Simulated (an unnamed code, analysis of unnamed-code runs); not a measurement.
# The self-interstitial Al_i (4-fold void) in Al2ZnS4 (Fd-3m) at charge +2, part 2 of 2

One charge state (+2) of a self-interstitial in Al2ZnS4 (Fd-3m), run in a cell of 56 host atoms with 1 Al put in.

unnamed code; plane-wave PAW DFT, PBEsol; relaxation and single points of a defect supercell at fixed charge in a uniform background.

So far: Set-up; Relaxation, PBEsol.

## 3. Single point on the relaxed structure

Level of this step: plane-wave PAW DFT, PBEsol; single point of a charged defect supercell on the structure relaxed with PBEsol; PAW set soft_1 (unnamed code).

The relaxed structure is kept and the sampling changed to a 2×2×2 shifted mesh. This run also reports how far each state near the gap is spread, and the spin density at the nuclei.

The sampling is now a 2×2×2 shifted mesh.

qp2_M1.point/input.yaml reads:

```yaml
crystal:
  checkpoint: "../qp2_M1.relax_smeared.run"
  host: checkpoint
total_charge: 2
basis:
  ecutwfc: 420
  xc_grid: 2
hamiltonian:
  xc: pbesol
  pseudopotentials: { kind: paw, paw: { folder: soft_1 }, xc_functional: pbe }
kpoints:
  mp_grid: { grid: [2, 2, 2], shift: [0.5, 0.5, 0.5] }
magnetization:
  spin_polarized: true
  initial_magnetization: 1
  spin_locking: { lock_magnetization: hard }
scf:
  occupations: { method: fermi_dirac, width: 0.01 }
  max_iter: 80
output:
  forces: true
  eigenvalues: true
  charged_corrections:
    epsilon: 6.54
    static_epsilon: 11.03
    defect_position: [0.413281, 0.125, 0.336719]
  eigenstates: { localisation: true }
  populations: true
  efg: {}
checkpoint:
  read: "../qp2_M1.relax_smeared.run"
  write: "../qp2_M1.point.run"
  compress: false
  write_wavefunctions: false
  write_every: 100000
```

Command:

```
$ dft run input.yaml --threads 4 --pin off --max-ram 7536MiB --backend cpu --events-out ev --progress --plain --runs-dir out
```

Numbers of over 12 decimals in the logs are rounded to 6 here.

The program printed:

```text
[...]
crystal.checkpoint: the structure is that of <dir>, a `relax` run, at its step 6: its result, under pbesol at a charge of 2 e; 57 atoms read, 0 with a starting moment; crystal.structure_sha256 for this input is
[...]
Crystal: 57 atoms, lattice volume = 992.076 Å³
Basis set: ecut = 420 eV, 19381 PW (Γ), exchange–correlation on 144×144×144 points (8 copies of the dense FFT grid, shifted against one another)
Bands: 226, of which v1, the nominal top of the filled ones, is band 169 counted from 1 (168 counted from 0)
Symmetry: 1 space group operations
[...]
k-points: 4 of 8 (time reversal used)
[...]
Starting moments: Σ|m| = 1 μB on 57 of 57 sites; this step starts from the density that it was given
[...]
SCF iter   9: F=-63554.425051 eV  HF=-63554.425051 eV  |F-HF|=1.54e-9  |Δ(HF+E_count)|=   9.34e-8  Δρ=8.28e-7 (↑8.10e-7 ↓8.28e-7)  dr2=2.04e-8  dr2_m=8.38e-11  M=1.000 μB ∫|m|=1.046 μB  ethr=2.97e-11  ⟨swp⟩=4.0  Hψ=5232  notcnv=0
SCF 1 converged in 9 iterations: F = -63554.425051 eV  dr2 = 2.04e-8
[...]
SCF converged after 9 iterations
Stability checked in part: among states of this total moment the steps that led to this state did not find it unstable. No probe was made; neither looks for a lower state of another moment (fixed_total_moment; see scf.lower_state_search)
Magnetization: 1.0000 μB (169.0000 up, 168.0000 down)
Absolute magnetization: 1.0478 μB (∫|ρ↑−ρ↓|, with the PAW one-centre terms)
[...]
Per-site moments (μB) at R_I (Å): [(0.00404904, 0.977897), (0.00404185, 0.977825), (0.00122443, 0.977329), [... 54 left out ...]
Free energy (F): -63554.425051 eV
[...]
Internal energy: -63554.425051 eV  (E = F + TS)
E sigma→0 (E₀):  -63554.425051 eV
Fermi energy:    8.305283 (↑ 8.651160, ↓ 7.337136) eV
[...]
--- Forces (eV/Å), atoms counted from 1 ---
  atom   1  Al    -0.00008946    -0.06668398    -0.06728308
  atom   2  Al    -0.00037387     0.06568912     0.06771063
  [... 8 atoms left out ...]
  atom  11  Al    -0.06788522    -0.00079849     0.06723977
  [... 5 atoms left out ...]
  atom  17  Zn     0.00985764    -0.00752592     0.00625720
  [... 5 atoms left out ...]
  atom  23  Zn    -0.00701227     0.00695084    -0.00945139
  [... 1 atom left out ...]
  atom  25  S      0.01098352    -0.00952542    -0.21474091
  [... 4 atoms left out ...]
  atom  30  S     -0.01089184    -0.21645508    -0.01134442
  [... 2 atoms left out ...]
  atom  33  S      0.00988658     0.21431058     0.00989485
  [... 3 atoms left out ...]
  atom  37  S     -0.01028457     0.01112271     0.21289991
  [... 9 atoms left out ...]
  atom  47  S      0.21395914     0.00994826    -0.01156486
  [... 5 atoms left out ...]
  atom  53  S     -0.21555774    -0.01170879     0.01027937
  [... 3 atoms left out ...]
  atom  57  Al    -0.00059749     0.00165458     0.00194738
  max |Σ_I F_I| component: 1.66e-6 eV/Å
--- PAW observables at the nuclei: V_zz in 10²¹ V/m², potentials from the cell's mean, atoms counted from 1 ---
  [... 20 lines on atoms farther from the defect left out ...]
  atom  11  Al V_zz =    -0.713846   η = 0.4654   by run symmetry: allowed
            electrostatic potential = -1227.784654 V   contact ρ = 10084.224603 e/Å³   contact ρ_s (e/Å³): all electrons +0.190570, valence +0.193050
  [... 10 lines on atoms farther from the defect left out ...]
  atom  17  Zn V_zz =    -7.077158   η = 0.0091   by run symmetry: allowed
[...]
atom  23  Zn V_zz =    -7.076376   η = 0.0094   by run symmetry: allowed
[...]
atom  25  S  V_zz =    +6.079409   η = 0.5120   by run symmetry: allowed
[...]
atom  30  S  V_zz =    +6.082915   η = 0.5114   by run symmetry: allowed
[...]
atom  33  S  V_zz =    +6.080604   η = 0.5128   by run symmetry: allowed
[...]
atom  37  S  V_zz =    +6.084779   η = 0.5121   by run symmetry: allowed
[...]
atom  47  S  V_zz =    +6.082352   η = 0.5121   by run symmetry: allowed
[...]
atom  53  S  V_zz =    +6.082761   η = 0.5126   by run symmetry: allowed
[...]
atom  57  Al V_zz =    -0.401612   η = 0.0101   by run symmetry: allowed
[...]
--- Charged-cell corrections in eV (Makov–Payne, q = +2.000 e, ε = 6.540 of the electrons, 11.030 with the ions) ---
[...]
E_corr1          = +1.252739  (monopole, q²α_M/2εL)
  F Makov-Payne    = n/a  (the rows are of the electrons' constant alone; dft place-levels tells what screens the charge)
[...]
--- Band table (eV; the first three rows and the last of 8) ---
[...]
[... further k-points left out ...]
--- Löwdin populations: 57 sites ---
  site symbol       q [e]    m [muB]
     0     Al      2.5278     0.0111
     1     Al      2.5276     0.0110
  [... 8 atoms left out ...]
    10     Al      2.5275     0.0110
  [... 5 atoms left out ...]
    16     Zn     10.6699     0.0199
  [... 5 atoms left out ...]
    22     Zn     10.6699     0.0198
  [... 1 atom left out ...]
    24      S      6.3556     0.0055
  [... 4 atoms left out ...]
    29      S      6.3558     0.0055
  [... 2 atoms left out ...]
    32      S      6.3558     0.0055
  [... 3 atoms left out ...]
    36      S      6.3559     0.0054
  [... 9 atoms left out ...]
    46      S      6.3557     0.0055
  [... 5 atoms left out ...]
    52      S      6.3559     0.0054
  [... 3 atoms left out ...]
    56     Al      2.8101     0.3215
  spilling = 0.010033 (of n_electrons = 337.000000)
```

It took 3 min on 4 threads of Arm Neoverse V1, shared host; peak memory 4.5 GiB.

Reading the cycles: dr2 is the Hartree energy of the density residual (eV), the measure of convergence; HF is the Harris–Foulkes estimate of the energy, which meets the free energy F at convergence.

Under PBEsol at a 2×2×2 shifted mesh the largest force component on this structure is 0.22 eV/Å, so it isn't at rest in these settings.

From eigenstates.tsv, first k-point; energies on the run's zero. The participation number counts the atoms that a state is spread over, of 57; bands count from 0.

```
spin  band  energy (eV)  occupation  participation  largest share on  share
down   162        5.885        1.00           27.3               S28   0.07
down   163        6.119        1.00           33.6               S40   0.05
down   164        6.167        1.00           26.7               S35   0.09
down   165        6.167        1.00           34.7               S34   0.05
down   166        6.265        1.00           40.6               S56   0.04
down   167        6.317        1.00           41.3               S32   0.04
down   168        8.421        0.00           18.3              Al57   0.18
down   169        9.069        0.00           42.3              Al11   0.05
down   170        9.361        0.00           41.3               Al2   0.04
down   171        9.486        0.00           30.0              Al57   0.11
down   172        9.841        0.00           43.9              Zn17   0.06
  up   163        6.111        1.00           33.3               S40   0.05
  up   164        6.158        1.00           32.9               S28   0.06
  up   165        6.158        1.00           28.4               S32   0.07
  up   166        6.257        1.00           40.4               S38   0.04
  up   167        6.306        1.00           41.1               S32   0.04
  up   168        8.253        1.00           16.8              Al57   0.19
  up   169        9.049        0.00           41.3              Al11   0.05
  up   170        9.346        0.00           41.6              Al14   0.04
  up   171        9.386        0.00           28.7              Al57   0.11
  up   172        9.781        0.00           24.4               Al5   0.10
  up   173        9.812        0.00           42.5              Zn17   0.06
```

Under PBEsol at the first k-point of a 2×2×2 shifted mesh, the highest filled state is spin up, spread over 17 of 57 atoms, and the lowest empty one, 0.17 eV above it, is spin down, spread over 18 of 57 atoms.

Löwdin populations of the atoms near the centre, and their excess over far atoms of the same element, which can also hold differences between inequivalent host sites (the log counts sites from 0):

```
atom  distance from the centre (Å)  electrons  excess
Al57                          0.53      2.810   0.265
 S25                          2.13      6.356  -0.056
 S47                          2.13      6.356  -0.056
 S33                          2.54      6.356  -0.056
 S30                          2.54      6.356  -0.056
Zn17                          2.60     10.670  -0.016
Zn23                          2.60     10.670  -0.016
 S53                          2.89      6.356  -0.056
```

The largest moments in the atoms' spheres: Al57 0.16, Al6 0.03, Al7 0.03, Al5 0.03, S30 0.01, S25 0.01 μB.

Contact couplings A = (2/3) μ0 ge μB gN μN ρs / (2S h), for each element's most abundant magnetic isotope:

```
atom  isotope  distance from the centre (Å)  contact spin density (e/Å³)  A (MHz)
Al57     27Al                          0.53                         8.80   1520.5
 Al7     27Al                          4.63                         1.28    221.6
 Al6     27Al                          5.01                         1.28    221.6
 Al5     27Al                          4.63                         1.28    221.5
 Al8     27Al                          8.21                        0.313     54.0
Zn17     67Zn                          2.60                         1.02     42.4
Zn23     67Zn                          2.60                         1.02     42.3
Al14     27Al                          3.88                        0.191     32.9
 Al1     27Al                          3.88                        0.191     32.9
Al11     27Al                          3.05                        0.191     32.9
```

From the caveats of place-levels on the PBEsol run of this state at a 2×2×2 shifted mesh, each cut to its opening words:

- charge +2 (1 μB): it parts from the run at its places by a charge that spreads by about 2.9 Å along one vector (1.7 Å or more is wide), by its potential at epsilon 6.54, taken [...]
- charge +2 (1 μB): the host's ions (past the first shell or, of a walk that freed a part, those that it held) aren't shown at rest: they stand up to 0.214 Å off their sites, 0.96 [...]
- charge +2 (1 μB): its sublattices stand up to 0.0444 Å off the host's, which by the two runs' forces adds about +0.02 eV to its energy against the host's, and moves the band [...]
- charge +2 (1 μB): its displacements don't fall off away from the defect: farther atoms stand 0.072 Å off the host's places

## 4. Results

```yaml
charge: +2
total_moment: 1.00 μB, locked in the input
energy_gained_in_the_first_finished_relaxation_of_this_state_as_set_up: 2.35 eV, from the start as set up
largest_displacement_from_the_places_given_at_the_start: 0.53 Å
neighbours_of_al57: S 2.48, S 2.48, S 2.48, S 2.48, S 2.48, S 2.48, Zn 2.54, Zn 2.54 Å
correction_by_place_levels_image_charge_and_alignment_pbesol: 1.03 eV
highest_filled_state_at_the_first_k_point: spin up, spread over 17 of 57 atoms
lowest_empty_state_at_the_first_k_point: 0.17 eV above it, spin down, spread over 18 of 57 atoms
```

In words: At charge +2 the cell relaxes by 2.35 eV from its start (a figure that depends in part on that start) in its first finished relaxation; after the last one (PBEsol) atoms stand up to 0.53 Å from the places given at the start; at the first k-point the highest filled state is spread over 17 of 57 atoms and the lowest empty one lies 0.17 eV above it. place-levels (PBEsol) holds charge +2 at 1 μB, and puts (+2/+1) at 1.44 eV above the valence top, with a gap of 2.37 eV. The energy fell by 2.353 eV from the randomly displaced start; against the sites as typed, Al57 ends farthest off, by 0.53 Å, once the mean shift is taken out. Against a neutral run at the same places, place-levels reads the difference in charge as wide (2.91 Å where it is widest against the cell, wide from 1.73 Å); the carrier so read can be that of either run. What this leaves open: PBEsol makes the gap too small and tends to spread out bound carriers; force components of up to 0.22 eV/Å remain in a run at the final settings.

[Logs are printed without paths, hosts, clocks, repeated set-up lines and the standing remarks that a program may print on its own settings, such as how far it seeks lower states.]

[Hosts, paths, dates, database ids (printed as entryN), source tags and the programs' standing remarks are cut or masked in the printed files.]

[A defect's name tells the site on which it was built; relaxed atoms can leave that site.]

[For some hosts the program warned that the k-mesh of the response run may be too coarse for force constants and the static dielectric constant; such warnings are not shown here.]
